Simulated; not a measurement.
# The valence band of ThIn3 as photoemission sees it, part 3 of 4

Wanted: projected DOS of ThIn3, weighted into photoemission and X-ray emission spectra, at several levels of theory.

DFT, PBEsol, plane-wave PAW, default files, scalar-relativistic (the session's first sound run).

So far. Step 2 (The base run): At this lattice the functional leaves a pressure of -8.8 GPa, which narrows the bands against the functional's own equilibrium. At the Fermi level the DOS is 3.48 states/eV a cell, and on the broadened curves In 5p holds 39 % of the total there.

### Step 5. With r²SCAN

This step: DFT, r2SCAN, plane-wave PAW, default files, scalar-relativistic.

The run is repeated with r²SCAN on the same cell, to see how much the levels hang on the functional.

The input, input.yaml:

```yaml
crystal:
  lattice:
    - [4.96, 0.0, 0.0]
    - [0.0, 4.96, 0.0]
    - [0.0, 0.0, 4.96]
  atoms:
    - { symbol: Th, position: [0.0, 0.0, 0.0] }
    - { symbol: In, position: [0.5, 0.5, 0.0] }
    - { symbol: In, position: [0.5, 0.0, 0.5] }
    - { symbol: In, position: [0.0, 0.5, 0.5] }
kpoints:
  mp_grid: { grid: [8, 8, 8] }
  band_path:
    path:
      - [[0.0, 0.0, 0.0], [0.0, 0.5, 0.0], [0.5, 0.5, 0.0], [0.0, 0.0, 0.0], [0.5, 0.5, 0.5], [0.0, 0.5, 0.0]]
      - [[0.5, 0.5, 0.5], [0.5, 0.5, 0.0]]
    npoints: 15
scf:
  occupations: { method: fermi_dirac, width: 0.05 }
  n_extra_bands: 12
hamiltonian:
  xc: r2scan
  pseudopotentials: { kind: paw }
output:
  forces: true
  stress: true
  dos:
    projected: true
    de: 0.05
    e_range: [-30, 12]
    nscf_kmesh: { grid: [12, 12, 12] }
  fatbands: true
```

Launch:

```sh
> dft run input.yaml --threads 2 --pin off --max-ram 4096MiB --backend cpu --events-out ev --progress --plain --runs-dir out
```

Numbers of over 12 decimals in the logs are rounded to 6 here.

What it wrote:

```text
[...]
Crystal: 4 atoms, lattice volume = 122.024 Å³
Basis set: ecut = 500 eV, 3071 PW (Γ), exchange–correlation on 160×160×160 points (64 copies of the dense FFT grid, shifted against one another)
Bands: 38, of which v1, the nominal top of the filled ones, is band 26 counted from 1 (25 counted from 0)
Symmetry: 48 space group operations
[...]
k-points: 35 of 512
[...]
SCF iter   1: F=—  HF=-30081.381793 eV  |F-HF|=—  |Δ(HF+E_count)|=         —  Δρ=8.47e-3  dr2=1.49e-1  dr2_τ=1.34e-2  ethr=1.77e-3  ⟨swp⟩=6.2  Hψ=5962  notcnv=0  defer=1
[...]
SCF iter   8: F=-30081.389751 eV  HF=-30081.389751 eV  |F-HF|=9.71e-10  |Δ(HF+E_count)|=   1.99e-8  Δρ=1.80e-6  dr2=8.71e-9  dr2_τ=2.14e-10  ethr=1.96e-10  ⟨swp⟩=4.5  Hψ=3750  notcnv=0
SCF 1 converged in 8 iterations: F = -30081.389751 eV  dr2 = 8.71e-9
[...]
SCF converged after 8 iterations
Free energy (F): -30081.389751 eV
[...]
Internal energy: -30081.367270 eV  (E = F + TS)
E sigma→0 (E₀):  -30081.378510 eV
Entropy (-TS):   -0.022481 eV (-5.620 meV/atom)
Fermi energy:    10.509997 eV
[...]
--- Stress (GPa, compression-positive) ---
       -7.366805       0.000000       0.000000
       -0.000000      -7.366805      -0.000000
        0.000000      -0.000000      -7.366805
  P = ⅓ Tr σ = -7.3668 GPa (-73.668 kbar)
--- Band table (eV; the first three rows and the last of 35) ---
  k-point 0: bands = [... 22 lower, 9.1820, 9.1820, 9.1820, 11.3586, 11.3586, 11.3586, 12.0931, 12.0931, ... 8 higher]
  k-point 1: bands = [... 22 lower, 9.1454, 9.1454, 9.4327, 11.0545, 11.1857, 11.1857, 12.0961, 12.1653, ... 8 higher]
  k-point 2: bands = [... 22 lower, 9.0287, 9.0287, 10.0158, 10.3112, 11.0182, 11.0182, 12.1019, 12.1773, ... 8 higher]
  k-point 34: bands = [... 22 lower, 7.4376, 8.8002, 8.8002, 8.8002, 12.0042, 12.0042, 12.0042, 12.1555, ... 8 higher]
```

It took 35 s on 2 threads of Arm Neoverse V2, shared host; peak memory 0.75 GiB.

Numbers from this step:

```yaml
free_energy: -30081.3898 eV
energy_at_zero_smearing: -30081.3785 eV
smearing_term_ts: 0.02248 eV
fermi_energy: 10.51 eV
pressure: -7.367 GPa
share_of_occupied_states_in_no_projected_shell: 0.0012 of the occupied states in the window
dos_at_the_fermi_level: 3.016 states/eV/cell
```

The electronic bands at the labelled points (eV, zero at the Fermi level; # counts the bands kept):

```csv
point,#3,#4,#5,#6,#7,#8,#9,#10
Γ,-3.36,-1.27,-1.27,-1.27,0.91,0.91,0.91,1.65
0.47 of the way,-3.08,-1.40,-1.40,-0.52,-0.03,0.58,0.58,1.65
X,-2.38,-1.63,-1.63,-1.38,0.60,0.60,1.23,1.29
0.47 of the way,-3.90,-2.02,-1.33,-0.21,-0.12,0.09,1.43,1.43
M,-5.08,-3.54,-0.79,-0.79,0.86,0.92,0.92,1.14
0.47 of the way,-4.45,-1.41,-1.26,-1.00,-0.21,0.64,1.06,1.55
Γ,-3.36,-1.27,-1.27,-1.27,0.91,0.91,0.91,1.65
0.53 of the way,-4.53,-2.94,-1.23,-1.23,0.40,1.12,1.12,1.32
R,-5.14,-3.01,-1.65,-1.65,-1.65,1.56,1.56,1.56
0.53 of the way,-4.27,-1.89,-1.86,-1.63,0.17,0.89,1.25,1.52
X,-2.38,-1.63,-1.63,-1.38,0.60,0.60,1.23,1.29
jump to R,-5.14,-3.01,-1.65,-1.65,-1.65,1.56,1.56,1.56
0.53 of the way,-5.11,-2.89,-1.43,-1.26,-1.26,1.33,1.33,1.65
M,-5.08,-3.54,-0.79,-0.79,0.86,0.92,0.92,1.14
```

Of the projections kept (Th s, Th d, Th f, In s, In p, not projected), the largest for each band there; the rest of the weight can lie on other orbitals:

```csv
point,#3,#4,#5,#6,#7,#8,#9,#10
Γ,In s 0.58,In p 0.89,In p 0.89,In p 0.89,Th f 0.77,Th f 0.77,Th f 0.77,Th d 0.97
X,In s 0.87,In p 0.53,In p 0.53,Th d 0.69,Th f 0.49,Th f 0.49,Th f 0.80,Th d 0.36
M,In s 0.66,In p 0.61,Th d 0.62,Th d 0.62,Th f 0.54,Th f 0.67,Th f 0.67,In p 0.62
Γ,In s 0.58,In p 0.89,In p 0.89,In p 0.89,Th f 0.77,Th f 0.77,Th f 0.77,Th d 0.97
R,In s 0.65,In p 0.95,In p 0.92,In p 0.92,In p 0.92,Th f 0.96,Th f 0.96,Th f 0.96
X,In s 0.87,In p 0.53,In p 0.53,Th d 0.69,Th f 0.49,Th f 0.49,Th f 0.80,Th d 0.36
```

Simulated valence spectra by photon energy, shown to 13 eV, since a deeper line would dwarf them at some energies; the 100 % can be that line's tail at the edge; this run's widths, added to any smearing of the DOS itself: Gaussian 0.6 eV, Lorentzian 0.1 eV plus 0.08 an eV of depth. Intensity against binding energy, zero at the Fermi level; values in % of the maximum within 13 eV:

```csv
binding energy (eV),21.2 eV,100 eV,150 eV,1486.7 eV,5414.7 eV
-1.0,1.65,3.06,2.94,2.36,3.99
-0.5,5.51,8.53,6.27,4.61,8.60
0.0,32.4,46.6,28.9,19.8,39.9
0.5,62.8,64.2,44.7,30.4,69.7
1.0,88.4,53.4,46.3,32.3,85.9
1.5,94.7,44.0,46.4,32.1,91.6
2.0,47.2,26.5,30.1,19.7,54.8
2.5,26.3,18.5,22.5,13.9,38.5
3.0,17.6,15.4,20.4,11.7,33.2
3.5,17.1,17.1,24.8,13.0,39.6
4.0,19.3,19.9,31.2,15.6,49.6
4.5,22.2,23.2,39.3,18.9,62.5
5.0,22.8,24.8,44.2,20.8,70.1
5.5,16.5,19.6,35.2,17.2,55.2
6.0,12.3,15.9,28.3,14.5,43.8
6.5,9.98,15.2,27.2,14.2,41.2
7.0,6.61,14.3,24.9,13.5,36.6
7.5,3.84,13.0,21.1,12.4,29.8
8.0,2.14,12.2,17.6,11.7,23.8
8.5,1.19,11.9,15.0,11.6,18.8
9.0,0.721,12.6,14.2,12.4,16.5
9.5,0.507,14.4,15.3,14.2,17.1
10.0,0.389,17.1,17.8,16.9,19.3
10.5,0.313,20.9,21.5,20.7,22.9
11.0,0.259,26.3,26.9,26.1,28.2
11.5,-,34.3,34.8,34.2,36.0
12.0,-,46.7,47.1,46.6,48.2
12.5,-,67.4,67.6,67.3,68.3
```

Spectra as before, but with a recipe of its own (widths, and in some runs the light), which changes peak heights and what is resolved: Gaussian 0.6 eV, Lorentzian 0.1 eV plus 0.08 times the binding energy, unpolarised light, analyser at 60°, Fermi edge at 77 K; some photon energies differ too.

The two runs compared:

```csv
quantity,this run,base run,difference
DOS at the Fermi level (states/eV/cell),3.016,3.4842,-0.468
```

### Step 6. With LDA

This step: DFT, LDA, plane-wave PAW, default files, scalar-relativistic.

The run is repeated with LDA on the same cell, to see how much the levels hang on the functional.

Edit input.yaml of step 5 so:

```diff
@@ -21,3 +21,3 @@
 hamiltonian:
-  xc: r2scan
+  xc: lda
   pseudopotentials: { kind: paw }
```

What it wrote:

```text
[...]
Crystal: 4 atoms, lattice volume = 122.024 Å³
Basis set: ecut = 420 eV, 2373 PW (Γ)
Bands: 38, of which v1, the nominal top of the filled ones, is band 26 counted from 1 (25 counted from 0)
Symmetry: 48 space group operations
[...]
k-points: 35 of 512
[...]
SCF iter   1: F=—  HF=-29244.620071 eV  |F-HF|=—  |Δ(HF+E_count)|=         —  Δρ=6.15e-3  dr2=2.82e-2  ethr=1.77e-3  ⟨swp⟩=6.1  Hψ=5501  notcnv=0
[...]
SCF iter   7: F=-29244.606453 eV  HF=-29244.606453 eV  |F-HF|=1.80e-9  |Δ(HF+E_count)|=   3.19e-8  Δρ=1.60e-6  dr2=5.91e-9  ethr=1.96e-10  ⟨swp⟩=8.4  Hψ=5363  notcnv=0
SCF 1 converged in 7 iterations: F = -29244.606453 eV  dr2 = 5.91e-9
[...]
SCF converged after 7 iterations
Free energy (F): -29244.606453 eV
[...]
Internal energy: -29244.581764 eV  (E = F + TS)
E sigma→0 (E₀):  -29244.594109 eV
Entropy (-TS):   -0.024689 eV (-6.172 meV/atom)
Fermi energy:    10.135381 eV
[...]
--- Stress (GPa, compression-positive) ---
      -10.192684       0.000000       0.000000
        0.000000     -10.192684       0.000000
        0.000000       0.000000     -10.192684
  P = ⅓ Tr σ = -10.1927 GPa (-101.927 kbar)
--- Band table (eV; the first three rows and the last of 35) ---
  k-point 0: bands = [... 22 lower, 9.0348, 9.0348, 9.0348, 10.8614, 10.8614, 10.8614, 11.5301, 11.6903, ... 8 higher]
  k-point 1: bands = [... 22 lower, 8.9957, 8.9957, 9.1982, 10.5926, 10.7424, 10.7424, 11.5222, 11.6489, ... 8 higher]
  k-point 2: bands = [... 22 lower, 8.8731, 8.8731, 9.6567, 9.9226, 10.6212, 10.6212, 11.5068, 11.6296, ... 8 higher]
  k-point 34: bands = [... 22 lower, 7.2629, 8.7467, 8.7467, 8.7467, 11.4067, 11.4067, 11.4067, 11.5250, ... 8 higher]
```

The job ended after 17 s (2 threads; peak memory 0.47 GiB; 34 s of CPU time).

This step gave:

| Item | Value |
| --- | --- |
| free energy | -29244.6065 eV |
| energy at zero smearing | -29244.5941 eV |
| smearing term TS | 0.02469 eV |
| Fermi energy | 10.14 eV |
| pressure | -10.19 GPa |
| share of occupied states in no projected shell | 0.001 of the occupied states in the window |
| DOS at the Fermi level | 3.554 states/eV/cell |

The electronic bands at the labelled points (eV, zero at the Fermi level; # counts the bands kept):

```csv
point,#3,#4,#5,#6,#7,#8,#9,#10
Γ,-3.30,-1.05,-1.05,-1.05,0.78,0.78,0.78,1.44
0.47 of the way,-3.05,-1.19,-1.19,-0.51,-0.06,0.54,0.54,1.42
X,-2.48,-1.43,-1.43,-1.24,0.57,0.57,1.03,1.05
0.47 of the way,-3.76,-1.83,-1.16,-0.15,-0.12,0.03,1.21,1.23
M,-4.84,-3.26,-0.66,-0.66,0.79,0.81,0.81,0.99
0.47 of the way,-4.25,-1.26,-1.07,-1.01,-0.13,0.56,0.93,1.32
Γ,-3.30,-1.05,-1.05,-1.05,0.78,0.78,0.78,1.44
0.53 of the way,-4.35,-2.70,-1.04,-1.04,0.35,0.98,0.98,1.12
R,-4.94,-2.82,-1.34,-1.34,-1.34,1.32,1.32,1.32
0.53 of the way,-4.13,-1.75,-1.63,-1.40,0.17,0.77,1.07,1.28
X,-2.48,-1.43,-1.43,-1.24,0.57,0.57,1.03,1.05
jump to R,-4.94,-2.82,-1.34,-1.34,-1.34,1.32,1.32,1.32
0.53 of the way,-4.88,-2.62,-1.36,-1.04,-1.04,1.14,1.14,1.40
M,-4.84,-3.26,-0.66,-0.66,0.79,0.81,0.81,0.99
```

Of the projections kept (Th s, Th d, Th f, In s, In p, not projected), the largest for each band there; the rest of the weight can lie on other orbitals:

```csv
point,#3,#4,#5,#6,#7,#8,#9,#10
Γ,In s 0.60,In p 0.87,In p 0.87,In p 0.87,Th f 0.79,Th f 0.79,Th f 0.79,Th f 0.99
X,In s 0.88,In p 0.52,In p 0.52,Th d 0.70,Th f 0.57,Th f 0.57,Th d 0.31,Th f 0.84
M,In s 0.68,In p 0.60,Th d 0.63,Th d 0.63,Th f 0.62,Th f 0.71,Th f 0.71,In p 0.63
Γ,In s 0.60,In p 0.87,In p 0.87,In p 0.87,Th f 0.79,Th f 0.79,Th f 0.79,Th f 0.99
R,In s 0.67,In p 0.95,In p 0.92,In p 0.92,In p 0.92,Th f 0.96,Th f 0.96,Th f 0.96
X,In s 0.88,In p 0.52,In p 0.52,Th d 0.70,Th f 0.57,Th f 0.57,Th d 0.31,Th f 0.84
```

Simulated valence spectra by photon energy, shown to 13 eV, since a deeper line would dwarf them at some energies; the 100 % can be that line's tail at the edge; this run's widths, added to any smearing of the DOS itself: Gaussian 0.6 eV, Lorentzian 0.1 eV plus 0.05 an eV of depth. Table of intensity by binding energy, zero at the Fermi level; values in % of the maximum within 13 eV:

```csv
binding energy (eV),21.2 eV,100 eV,150 eV,1486.7 eV,5950 eV
-1.0,1.36,1.17,2.47,1.03,2.34
-0.5,5.23,3.57,9.17,2.44,6.15
0.0,32.6,19.6,54.8,11.9,32.3
0.5,69.0,28.5,88.2,19.6,62.3
1.0,97.6,25.4,89.4,21.8,79.8
1.5,74.8,17.3,68.3,16.9,64.5
2.0,32.5,9.35,40.2,9.40,35.5
2.5,19.7,6.68,30.8,6.88,26.5
3.0,12.1,6.45,34.0,6.10,25.8
3.5,14.9,9.00,53.9,8.42,39.1
4.0,18.2,11.1,72.0,10.8,52.0
4.5,21.8,13.5,94.5,13.6,68.2
5.0,19.7,12.6,90.8,13.2,66.1
5.5,12.9,8.62,58.9,9.33,44.1
6.0,11.0,7.74,51.6,8.56,39.2
6.5,7.88,7.30,47.9,8.15,36.2
7.0,4.43,6.26,36.3,6.92,28.1
7.5,2.23,5.43,24.6,5.84,20.1
8.0,1.04,4.89,13.9,5.08,12.9
8.5,0.542,4.88,7.12,4.96,8.60
9.0,0.360,5.55,5.33,5.59,7.96
9.5,0.271,6.67,5.19,6.69,8.70
10.0,0.215,8.28,5.67,8.30,10.2
10.5,0.177,10.6,6.67,10.7,12.5
11.0,0.149,14.2,8.37,14.2,16.1
11.5,-,20.1,11.2,20.1,22.0
12.0,-,30.6,16.4,30.6,32.5
12.5,-,52.5,27.1,52.5,53.9
```

Maxima picked by a test of local sharpness, so broad peaks and shoulders can be missing; peaks within 0.45 eV of a curve's cut are left out. Valence peaks, by row:

```csv
photon energy (eV),binding energy (eV),height (% of the maximum within 13 eV),main shell,its share (%)
21.2,4.65,22.36,Th 6d,74.55
21.2,1.1,100,Th 6d,73.48
100,18.15,47.83,Th 6p,80.91
100,14.15,646.4,In 4d,99.8
100,4.7,13.99,In 5s,56.2
100,0.55,28.63,Th 5f,60.6
150,18.15,171.4,Th 6p,96.19
150,14.15,315.2,In 4d,98.3
150,4.75,100,In 5s,83.03
150,0.75,91.18,Th 5f,32.65
1487,18.15,50.66,Th 6p,81.51
1487,14.15,646.2,In 4d,99.81
1487,4.75,14.31,In 5s,57.76
1487,1.05,21.85,Th 6d,40.81
5950,18.15,400.3,Th 6p,97.39
5950,14.15,626.4,In 4d,98.54
5950,4.75,72.26,In 5s,73.6
5950,1.1,81.13,Th 6d,53.58
```

Spectra as before, but with a recipe of its own (widths, and in some runs the light), which changes peak heights and what is resolved: Gaussian 0.6 eV, Lorentzian 0.1 eV plus 0.05 times the binding energy, linear light, analyser at 0°, Fermi edge at 300 K; some photon energies differ too.

The two runs compared:

```csv
quantity,this run,base run,difference
DOS at the Fermi level (states/eV/cell),3.5543,3.4842,0.0701
```

### Step 7. Another Hubbard U: Th 2.4 eV

This step: DFT, PBEsol+U, plane-wave PAW, default files, scalar-relativistic.

U isn't known exactly, so another value shows how far the peaks follow it.

Edit input.yaml of step 6 so:

```diff
@@ -21,4 +21,5 @@
 hamiltonian:
-  xc: lda
+  xc: pbesol
   pseudopotentials: { kind: paw }
+  hubbard: [{ species: Th, l: f, u_eff: 2.4 }]
 output:
```

What it wrote:

```text
[...]
Crystal: 4 atoms, lattice volume = 122.024 Å³
Basis set: ecut = 420 eV, 2373 PW (Γ), exchange–correlation on 72×72×72 points (8 copies of the dense FFT grid, shifted against one another)
Bands: 38, of which v1, the nominal top of the filled ones, is band 26 counted from 1 (25 counted from 0)
Symmetry: 48 space group operations
[...]
k-points: 35 of 512
[...]
SCF iter   1: F=—  HF=-29633.534551 eV  |F-HF|=—  |Δ(HF+E_count)|=         —  Δρ=2.78e-2  dr2=1.93e0  ethr=3.10e-3  ⟨swp⟩=6.1  Hψ=5723  notcnv=0  defer=3
[...]
SCF iter   8: F=-29632.854786 eV  HF=-29632.854786 eV  |F-HF|=3.75e-9  |Δ(HF+E_count)|=   3.37e-8  Δρ=2.81e-6  dr2=1.47e-8  ethr=1.96e-10  ⟨swp⟩=10.4  Hψ=6213  notcnv=0
SCF 1 converged in 8 iterations: F = -29632.854786 eV  dr2 = 1.47e-8
[...]
SCF converged after 8 iterations
Free energy (F): -29632.854786 eV
[...]
Internal energy: -29632.832138 eV  (E = F + TS)
E sigma→0 (E₀):  -29632.843462 eV
Entropy (-TS):   -0.022647 eV (-5.662 meV/atom)
Fermi energy:    10.453380 eV
[...]
--- Stress (GPa, compression-positive) ---
       -8.387228       0.000000       0.000000
        0.000000      -8.387228       0.000000
        0.000000       0.000000      -8.387228
  P = ⅓ Tr σ = -8.3872 GPa (-83.872 kbar)
--- Band table (eV; the first three rows and the last of 35) ---
  k-point 0: bands = [... 22 lower, 9.2778, 9.2778, 9.2778, 11.6584, 11.6584, 11.6584, 11.7204, 11.7204, ... 8 higher]
  k-point 1: bands = [... 22 lower, 9.2175, 9.2175, 9.4324, 11.1605, 11.2745, 11.2745, 11.7315, 12.1610, ... 8 higher]
  k-point 2: bands = [... 22 lower, 9.0483, 9.0483, 9.8934, 10.2517, 11.1180, 11.1180, 11.7595, 12.4493, ... 8 higher]
  k-point 34: bands = [... 22 lower, 7.4812, 8.8831, 8.8831, 8.8831, 11.6798, 12.3246, 12.3246, 12.3246, ... 8 higher]
Occupation matrices written to <dir>
```

Run time: 20 s. Hardware: 2 threads; peak memory 0.69 GiB; 39 s of CPU time.

This step gave:

| Property | Result |
| --- | --- |
| free energy | -29632.8548 eV |
| energy at zero smearing | -29632.8435 eV |
| smearing term TS | 0.02265 eV |
| Fermi energy | 10.45 eV |
| pressure | -8.387 GPa |
| DOS at the Fermi level | 3.044 states/eV/cell |

Electronic bands along the path, in eV, zero at the Fermi level; # counts the bands kept:

```csv
point,#3,#4,#5,#6,#7,#8,#9,#10
Γ,-3.35,-1.09,-1.09,-1.09,1.29,1.29,1.29,1.35
0.47 of the way,-3.07,-1.30,-1.30,-0.56,0.00,0.75,0.75,1.38
X,-2.35,-1.58,-1.58,-1.44,0.86,0.86,0.91,1.43
0.47 of the way,-3.77,-1.98,-1.31,-0.23,-0.08,0.06,1.55,1.64
M,-4.87,-3.43,-0.84,-0.84,0.91,1.12,1.22,1.22
0.47 of the way,-4.31,-1.40,-1.20,-1.01,-0.25,0.68,1.30,1.90
Γ,-3.35,-1.09,-1.09,-1.09,1.29,1.29,1.29,1.35
0.53 of the way,-4.38,-2.83,-1.20,-1.20,0.39,1.31,1.31,1.71
R,-4.98,-2.89,-1.49,-1.49,-1.49,1.31,1.95,1.95
0.53 of the way,-4.15,-1.86,-1.75,-1.58,0.13,1.01,1.46,1.55
X,-2.35,-1.58,-1.58,-1.44,0.86,0.86,0.91,1.43
jump to R,-4.98,-2.89,-1.49,-1.49,-1.49,1.31,1.95,1.95
0.53 of the way,-4.92,-2.78,-1.39,-1.19,-1.19,1.66,1.66,1.79
M,-4.87,-3.43,-0.84,-0.84,0.91,1.12,1.22,1.22
```

Of the projections kept (Th s, Th d, Th f, In s, In p, not projected), the largest for each band there; the rest of the weight can lie on other orbitals:

```csv
point,#3,#4,#5,#6,#7,#8,#9,#10
Γ,In s 0.58,In p 0.91,In p 0.91,In p 0.91,Th f 0.73,Th f 0.73,Th f 0.73,Th d 0.97
X,In s 0.90,In p 0.52,In p 0.52,Th d 0.70,In p 0.59,In p 0.59,Th d 0.36,Th d 0.98
M,In s 0.69,In p 0.59,Th d 0.63,Th d 0.63,In p 0.65,In p 0.57,Th f 0.56,Th f 0.56
Γ,In s 0.58,In p 0.91,In p 0.91,In p 0.91,Th f 0.73,Th f 0.73,Th f 0.73,Th d 0.97
R,In s 0.65,In p 0.96,In p 0.93,In p 0.93,In p 0.93,Th s 0.97,Th f 0.95,Th f 0.95
X,In s 0.90,In p 0.52,In p 0.52,Th d 0.70,In p 0.59,In p 0.59,Th d 0.36,Th d 0.98
```

The DOS has structure finer than the step of the table below, so its rows give means over 1 eV, whole bins alone (the curve runs from -20.1 to 2.12 eV). Peaks (eV: height): total -18.6: 42.4, -14.2: 126; In 5p -18.6: 1.38, -1.5: 3.70, 0.8: 1.38, 1.2: 1.63; In 5s -5.0: 1.95, -0.7: 0.381, 0.0: 0.410; Th 6d -1.5: 2.39, 0.0: 0.873, 0.8: 1.20, 2.0: 2.82.

* holds the states left over by the projection beside any projected weight of its own. DOS against E, zero at the Fermi level; means over each step; 7 of 9 lines; values in states/eV/cell:

```csv
E (eV),total,In 5p,In 5s,Th 6d,Th 5f,Th 7s,Th 7p*
-19,4.37,0.134,0.0199,0.00191,8.1e-5,0.00144,0
-18,1.63,0.0396,0.00325,4.6e-4,3.8e-5,2.9e-4,0
-17,0,0,0,0,0,0,0
-16,0,0,0,0,0,0,0
-15,0,0,0,0,0,0,0
-14,30.0,0.0342,0.0109,0.0356,0.00516,0.00838,0.0263
-13,0,0,0,0,0,0,0
-12,0,0,0,0,0,0,0
-11,0,0,0,0,0,0,0
-10,0,0,0,0,0,0,0
-9,0,0,0,0,0,0,0
-8,0.237,0.0435,0.130,0.00113,2.8e-5,0.0604,0.00209
-7,0.851,0.259,0.448,0.0289,4.0e-4,0.0967,0.0167
-6,1.14,0.360,0.568,0.136,0.00106,0.0530,0.0192
-5,2.01,0.468,1.13,0.291,0.0106,0.0630,0.0332
-4,1.36,0.283,0.762,0.270,0.0162,0.0106,0.0149
-3,0.839,0.312,0.272,0.170,0.0143,0.0593,0.00817
-2,2.10,1.25,0.138,0.538,0.0307,0.101,0.0323
-1,3.45,1.79,0.166,1.31,0.0915,0.0355,0.0510
0,2.21,0.956,0.289,0.621,0.256,0.0459,0.0308
1,3.57,1.06,0.259,1.00,1.11,0.0822,0.0580
```

The two runs compared:

```csv
quantity,this run,base run,difference
DOS at the Fermi level (states/eV/cell),3.0437,3.4842,-0.441
```

[end of part 3 of 4]

[Logs are printed without paths, hosts, clocks, repeated set-up lines and the standing remarks that a program may print on its own settings, such as how far it seeks lower states.]

[Hosts, paths, dates, database ids (printed as entryN), source tags and the programs' standing remarks are cut or masked in the printed files.]

[Maps of the electrostatic potential energy from the program leave out the sawtooth potential of an applied field or a dipole correction, so their vacuum need not be flat; work functions include it.]

[Peak lists hold at most the 14 tallest peaks of each spectrum; further lines can be left out.]
